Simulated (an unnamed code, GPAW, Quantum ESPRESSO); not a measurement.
# Bands by layer and vacuum level of monolayer T-CdI2, part 3 of 7

Wanted: the bands by layer, the work function or ionisation potential, and valence spectra of monolayer T-CdI2.

unnamed code, Quantum ESPRESSO 7.5 and GPAW 26.7.0; DFT, PBEsol, plane-wave PAW, default files, scalar-relativistic (the session's first sound run).

So far, gap on the k-mesh (eV): step 3 (relaxation) 2.58.

## Step 4: Bands by layer (continued)

From the valence-band maximum. Planar mean, electrostatic potential against z:

```
z (Å)  planar mean, electrostatic potential (eV)
  0.0                                       6.50
  0.5                                       6.50
  1.0                                       6.50
  1.5                                       6.50
  2.0                                       6.50
  2.5                                       6.50
  3.0                                       6.50
  3.5                                       6.50
  4.0                                       6.50
  4.5                                       6.49
  5.0                                       6.48
  5.5                                       6.39
  6.0                                       6.02
  6.5                                       4.37
  7.0                                      0.805
  7.5                                      0.539
  8.0                                     -0.718
  8.5                                      -1.16
  9.0                                      -1.82
  9.5                                      -1.65
 10.0                                      -1.19
 10.5                                     -0.491
 11.0                                      0.510
 11.5                                       1.12
 12.0                                       4.80
 12.5                                       6.12
 13.0                                       6.41
 13.5                                       6.48
 14.0                                       6.49
 14.5                                       6.50
 15.0                                       6.50
 15.5                                       6.50
 16.0                                       6.50
 16.5                                       6.50
 17.0                                       6.50
 17.5                                       6.50
 18.0                                       6.50
```

Window up to 7.4 eV. Shell moments, by row:

```
element  shell  occupied states an atom  centre of occupied part (eV)  rms width of occupied part (eV)  centre up to the window's top (eV)  rms width up to the window's top (eV)
      I     5s                    1.975                        -11.02                            1.437                              -10.85                                  2.119
      I     5p                    5.487                        -1.383                            1.339                             -0.9791                                  1.923
     Cd     5s                   0.8357                         -4.57                            2.889                             -0.1337                                  4.364
     Cd    5p*                   0.2487                        -1.975                            1.909                               6.154                                  1.603
     Cd     4d                    9.992                        -7.141                            0.885                              -7.138                                 0.9063
```

The spectra weight each projected shell by its atomic cross section (Dirac–Hartree–Slater) and angular factor, for linear light with the analyser at 30° from the polarisation. Broadening, on top of any smearing of the DOS itself: a Gaussian of 0.15 eV and a Lorentzian of 0.2 eV plus 0.08 times the binding energy (full widths), Fermi edge at 300 K. Each atom is damped by exp[−depth/(λ cos θ)], θ = 0° from the normal, λ from the universal curve. Curves are cut 10 eV under the photon energy, above any shell that the free atom's threshold puts out of reach, or at the lower edge of the window: 10.2 eV at 21.2 eV, 13.7 eV at 60 eV, 13.7 eV at 1486.7 eV and 13.7 eV at 5414.7 eV. A star in tables and legends marks shells that hold the states left over by the projection (0.9 % of the filled ones), a stand-in for orbitals that the files don't project on. Dipole terms alone, which is rough above 3 keV; no background, satellites or final-state effects.

Share of each shell in the spectrum's area (%), by photon energy:

```
shell  21.2 eV  60 eV  1486.7 eV  5414.7 eV
 I 5s      0.0    1.6       11.6       29.4
 I 5p     83.8    2.6       23.8       40.7
Cd 5s      0.0    0.2        0.9        2.3
Cd 4d     16.0   95.6       63.6       27.4
```

Regions along c: top from 10.4 to 14.9 Å, middle from 8.6 to 9.8 Å.

States with weight above 0.08 nearest the zero at K of the zone, within the window kept, -3.7 to 6.4 eV (levels that the program groups as degenerate share a row):

```
E (eV)  weight, total  weight, top  weight, middle
 -3.63           1.00         0.22            0.25
 -2.22           2.00         0.56            0.41
 -1.80           1.00         0.36            0.04
 -0.38           2.00         0.65            0.27
  3.31           1.00         0.27            0.27
```

States with weight above 0.08 nearest the zero at Γ of the zone, within the window kept, -3.7 to 6.4 eV (levels that the program groups as degenerate share a row):

```
E (eV)  weight, total  weight, top  weight, middle
 -3.02           1.00         0.24            0.30
 -0.54           1.00         0.30            0.13
 -0.32           2.00         0.71            0.13
 -0.04           2.00         0.70            0.20
  2.80           1.00         0.22            0.23
  4.36           1.00         0.28            0.13
  6.11           2.00         0.34            0.71
  6.14           1.00         0.25            0.03
  6.22           1.00         0.35            0.04
```

States with weight above 0.08 nearest the zero at M of the zone, within the window kept, -3.7 to 6.4 eV (levels that the program groups as degenerate share a row):

```
E (eV)  weight, total  weight, top  weight, middle
 -3.71           1.00         0.23            0.25
 -2.69           1.00         0.31            0.15
 -1.38           1.00         0.31            0.13
 -1.27           1.00         0.31            0.17
 -0.27           1.00         0.29            0.17
 -0.12           1.00         0.38            0.06
  2.58           1.00         0.24            0.28
  5.17           1.00         0.29            0.14
```

The largest force component on a free atom is 0.020 eV/Å, so the atoms are at rest for these settings too.

## Step 5: With spin–orbit coupling

This step: DFT, PBEsol, plane-wave PAW, default files, with spin-orbit coupling (unnamed code).

Spin–orbit coupling splits and shifts levels of heavy atoms, so the bands are solved again with spinors.

Contents of input.yaml:

```yaml
crystal:
  lattice:
    - [4.3508961055, 3.0e-10, 0.0]
    - [-2.175448053, 3.7679865564, 0.0]
    - [0.0, 0.0, 18.4221436906]
  atoms:
    - { symbol: I, position: [0.6666666667, 0.3333333333, 0.5890060194] }
    - { symbol: Cd, position: [0.0, 0.0, 0.4999958898] }
    - { symbol: I, position: [0.3333333333, 0.6666666667, 0.4109829288] }
kpoints:
  mp_grid: { grid: [6, 6, 1] }
  band_path:
    path:
      - [0.3333333333333, 0.3333333333333, 0.0]
      - [0.0, 0.0, 0.0]
      - [0.5, 0.0, 0.0]
      - [0.3333333333333, 0.3333333333333, 0.0]
    npoints: 20
scf:
  occupations: { method: fermi_dirac, width: 0.02 }
  n_extra_bands: 16
hamiltonian:
  xc: pbesol
  pseudopotentials: { kind: paw_fr }
output:
  forces: true
  write_potential: true
  volumetric_format: []
  fatbands: true
magnetization:
  noncollinear: true
  spin_orbit: true
```

Started as:

```
$ dft run input.yaml --threads 4 --pin off --max-ram 12288MiB --backend cpu --events-out ev --progress --plain --runs-dir out
```

Numbers of over 12 decimals in the logs are rounded to 6 here.

Log:

```text
[...]
non-collinear run that drives no moment, with spin-orbit: no starting moment large enough to seed its density (crystal.atoms[].spin), no starting occupations that ask for one, no magnetisation constraint and no magnetic field, so the semilocal B_xc is pinned to zero
Crystal: 3 atoms, lattice volume = 302.015 Å³
Basis set: ecut = 420 eV, 5935 PW (Γ), exchange–correlation on 60×60×250 points (8 copies of the dense FFT grid, shifted against one another)
Bands: 70, of which v1, the nominal top of the filled ones, is band 54 counted from 1 (53 counted from 0)
Symmetry: 12 space group operations + 12 with time reversal
[...]
k-points: 7 of 36
Projection manifold: j_resolved (fully-relativistic pseudo-atomic orbitals)
[...]
SCF iter   1: F=—  HF=-23059.208630 eV  |F-HF|=—  |Δ(HF+E_count)|=         —  Δρ=1.18e-2  dr2=1.05e0  dr2_m=0.00e0 (ungated)  ethr=2.02e-3  |M|=0.00e0 ∫|m|=0.00e0 μB  |m|>n=0.0e0 m-floor=0.0e0 τ_xc=0.0e0  β_m=0.30  ⟨swp⟩=3.7  Hψ=1838  notcnv=0
[...]
spin=Noncollinear: Resta preconditioning applied to the charge; magnetization (m_x, m_y, m_z) channels mix plain (no charge-response kernel on spin).
SCF iter   2: F=—  HF=-23058.942631 eV  |F-HF|=—  |Δ(HF+E_count)|=   2.66e-1  Δρ=7.04e-3  dr2=2.66e-1  dr2_m=0.00e0 (ungated)  ethr=1.94e-3  |M|=0.00e0 ∫|m|=0.00e0 μB  |m|>n=0.0e0 m-floor=0.0e0 τ_xc=0.0e0  β_m=0.44  ⟨swp⟩=3.1  Hψ=362  notcnv=0
[...]
SCF iter   8: F=-23058.862521 eV  HF=-23058.862521 eV  |F-HF|=6.25e-9  |Δ(HF+E_count)|=   1.13e-7  Δρ=1.27e-6  dr2=4.21e-9  dr2_m=0.00e0 (ungated)  ethr=1.85e-10  |M|=0.00e0 ∫|m|=0.00e0 μB  |m|>n=0.0e0 m-floor=0.0e0 τ_xc=0.0e0  ⟨swp⟩=18.6  Hψ=2038  notcnv=0
SCF 1 converged in 8 iterations: F = -23058.862521 eV  dr2 = 4.21e-9
[...]
SCF converged after 8 iterations
Magnetization: |M| = 0.0000 μB,  M = (+0.0000, +0.0000, +0.0000) μB
Absolute magnetization: 0.0000 μB (∫|m|)
  site 0: m = (+0.0000, +0.0000, +0.0000) μB, |m| = 0.0000 μB  (R = 1.24 Å)
  site 1: m = (+0.0000, +0.0000, +0.0000) μB, |m| = 0.0000 μB  (R = 1.24 Å)
  site 2: m = (+0.0000, +0.0000, +0.0000) μB, |m| = 0.0000 μB  (R = 1.24 Å)
Free energy (F): -23058.862521 eV
[...]
Internal energy: -23058.862521 eV  (E = F + TS)
E sigma→0 (E₀):  -23058.862521 eV
Fermi energy:    -0.643469 eV
[...]
--- Forces (eV/Å), atoms counted from 1 ---
  atom   1  I     -0.00000000    -0.00000000     0.03229228
  atom   2  Cd     0.00000000     0.00000000     0.00000000
  atom   3  I      0.00000000     0.00000000    -0.03229228
  max |Σ_I F_I| component: 1.16e-18 eV/Å
--- Band table (eV; the first three rows and the last of 7) ---
  k-point 0: bands = [... 50 lower, -2.0414, -2.0414, -1.7842, -1.7842, 0.7418, 0.7418, 2.2713, 2.2713, ... 12 higher]
  k-point 1: bands = [... 50 lower, -2.3856, -2.3856, -1.9322, -1.9322, 1.2328, 1.2328, 2.9276, 2.9276, ... 12 higher]
  k-point 2: bands = [... 50 lower, -2.5747, -2.5747, -1.9351, -1.9351, 0.8639, 0.8639, 3.1456, 3.1456, ... 12 higher]
  k-point 6: bands = [... 50 lower, -2.5133, -2.5133, -2.3314, -2.3314, 1.2406, 1.2406, 4.3500, 4.3500, ... 12 higher]
```

It took 1.7 min on 4 threads of Arm Neoverse V1, shared host; peak memory 2 GiB; 6.9 min of CPU time.

Numbers from this step:

```yaml
free_energy: -23058.8625 eV
fermi_energy: -0.6435 eV
gap_on_the_k_mesh: 2.303 eV
gap_on_the_path: 2.303 eV
least_direct_gap_on_the_path: 2.461 eV
valence_top_on_path: 0 eV
ionisation_potential_upper_face: 6.19 eV
upper_vacuum_level_less_the_lowest_empty_level_kohn_sham_affinity: 3.887 eV
ionisation_potential_lower_face: 6.19 eV
```

The electronic bands at the labelled points (eV, zero at the valence-band maximum; v1 is the highest filled band, c1 the lowest empty one):

```
  point     v4     v3     v2     v1    c1    c2
      K  -0.73  -0.73  -0.55  -0.55  3.02  3.02
halfway  -0.69  -0.69  -0.32  -0.32  3.09  3.09
      Γ  -0.26  -0.26   0.00   0.00  2.53  2.53
halfway  -0.73  -0.73  -0.15  -0.15  2.95  2.95
      M  -0.86  -0.86  -0.16  -0.16  2.30  2.30
halfway  -0.81  -0.81  -0.37  -0.37  2.75  2.75
      K  -0.73  -0.73  -0.55  -0.55  3.02  3.02
```

The two runs compared:

```
                                                                quantity  this run  base run  difference
                                   ionisation potential, upper face (eV)      6.19    6.4993      -0.309
upper vacuum level less the lowest empty level (Kohn–Sham affinity) (eV)    3.8868    3.9223     -0.0355
                                                  gap on the k-mesh (eV)    2.3032    2.5770      -0.274
```

The two runs differ clearly in the gap on the k-mesh: 2.30 eV against 2.58 eV.

(Part 3 of 7 ends here.)

[Logs are printed without paths, hosts, clocks, repeated set-up lines and the standing remarks that a program may print on its own settings, such as how far it seeks lower states.]

[Hosts, paths, dates, database ids (printed as entryN), source tags and the programs' standing remarks are cut or masked in the printed files.]

[Maps of the electrostatic potential energy from the unnamed code leave out the sawtooth potential of an applied field or a dipole correction, so their vacuum need not be flat; work functions include it.]
